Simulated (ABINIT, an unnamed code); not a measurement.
## Sn: heat capacity C_V against temperature, fitted and tested on a withheld row

System: Sn, 2 Sn in the cell, space group I4_1/amd. Cell as run: a = 4.517, b = 4.517, c = 4.517 Å, angles 97.2, 97.2, 138.6°, 2 atoms.

Method: DFT PBE, scalar-relativistic, plane waves, PseudoDojo norm-conserving pseudopotentials (ABINIT 10.8.3). Settings shared by all rows: cutoff 32 Ha, 10×10×10 k-mesh, nonlocal form Legendre, Gaussian occupations, smearing width 0.01 Ha, 2×2×2 q-mesh, DOS mesh 16×16×11. The base run prints -1.3 GPa, mostly the error of a finite basis; the relaxation, with a smoothed and higher cutoff, had brought the cell to rest. λ is 1.1 by tetrahedra on the dense mesh and 1.0 by the unnamed code's sums without a broadening; neither is converged in the meshes. These are harmonic frequencies at zero temperature: anharmonic shifts and linewidths and thermal expansion are left out. The structure comes from a database and need not be the phase that is stable at ambient conditions. The cutoff lies under the value recommended for these files.

Harmonic thermodynamic functions per atom, summed over the density of states scaled to three modes an atom; melting is ignored.

Computed values, one withheld:

```tsv
temperature (K)	heat capacity C_V (J/mol-atom/K)
0	0.00
50	16.73
100	22.27
200	?
300	24.62
400	24.76
500	24.83
600	24.86
700	24.88
800	24.90
900	24.91
1000	24.91
```

Q: Choose a law, fit it, and give the withheld heat capacity C_V (temperature = 200 K).

**Law.** At high temperature the harmonic heat capacity approaches 3R as C_V = 3R (1 − Θ²/20T² + b/T⁴), a parabola in 1/T², with Θ the second-moment Debye temperature. Only rows above 0.85 × 3R are used. In symbols, C_V = c0 + c1 w + c2 w², w = 10⁴/T², with heat capacity C_V in J/mol-atom/K.

**Fit.** Least squares on 9 rows gives c0 = 24.943, c1 = -2.9322 and c2 = 0.25924.

```tsv
temperature (K)	w	computed	fit	computed − fit
100	1	22.27	22.270	0.000
300	0.11111	24.62	24.620	0.000
400	0.0625	24.76	24.761	-0.001
500	0.04	24.83	24.826	0.004
600	0.027778	24.86	24.862	-0.002
700	0.020408	24.88	24.883	-0.003
800	0.015625	24.90	24.897	0.003
900	0.012346	24.91	24.907	0.003
1000	0.01	24.91	24.914	-0.004
```

The intercept, 24.94, stands against 3R = 24.94 J/(mol K). From the linear term, Θ = √(−20 × 10⁴ c1 / c0) = 153 K.

**Prediction.** At temperature = 200 K, w = 0.25, so the law predicts 24.226 J/mol-atom/K. The computed value is 24.22 J/mol-atom/K, within one unit of its last digit of the prediction. The row lies between fitted rows, so this is an interpolation. The miss is of the size of the rounding of the printed values.

Wall times in the study that this comes from, which may hold more runs than are used here (ABINIT, PBE, Sn, 2 atoms, k-mesh 10×10×10, cutoff 32 Ha), on shared hosts:

| run | q-mesh | hardware | wall time |
| --- | --- | --- | --- |
| single point | – | 16 MPI ranks of Arm Neoverse V2 | 21 s |
| phonons by linear response | 2×2×2 | 16 MPI ranks of Arm Neoverse V2 | 16 min |
| phonon density of states | 2×2×2 | 1 thread of Arm Neoverse V2 | 0.7 s |

Each time is that of one step. Some steps read the files of earlier runs, which need not all be listed here.

[Host names and launcher messages were left out of these logs when they were recorded.]

[Logs are printed without paths, hosts, clocks, repeated set-up lines and the standing remarks that a program may print on its own settings, such as how far it seeks lower states.]

[Hosts, paths, dates, database ids (printed as entryN), source tags and the programs' standing remarks are cut or masked in the printed files.]
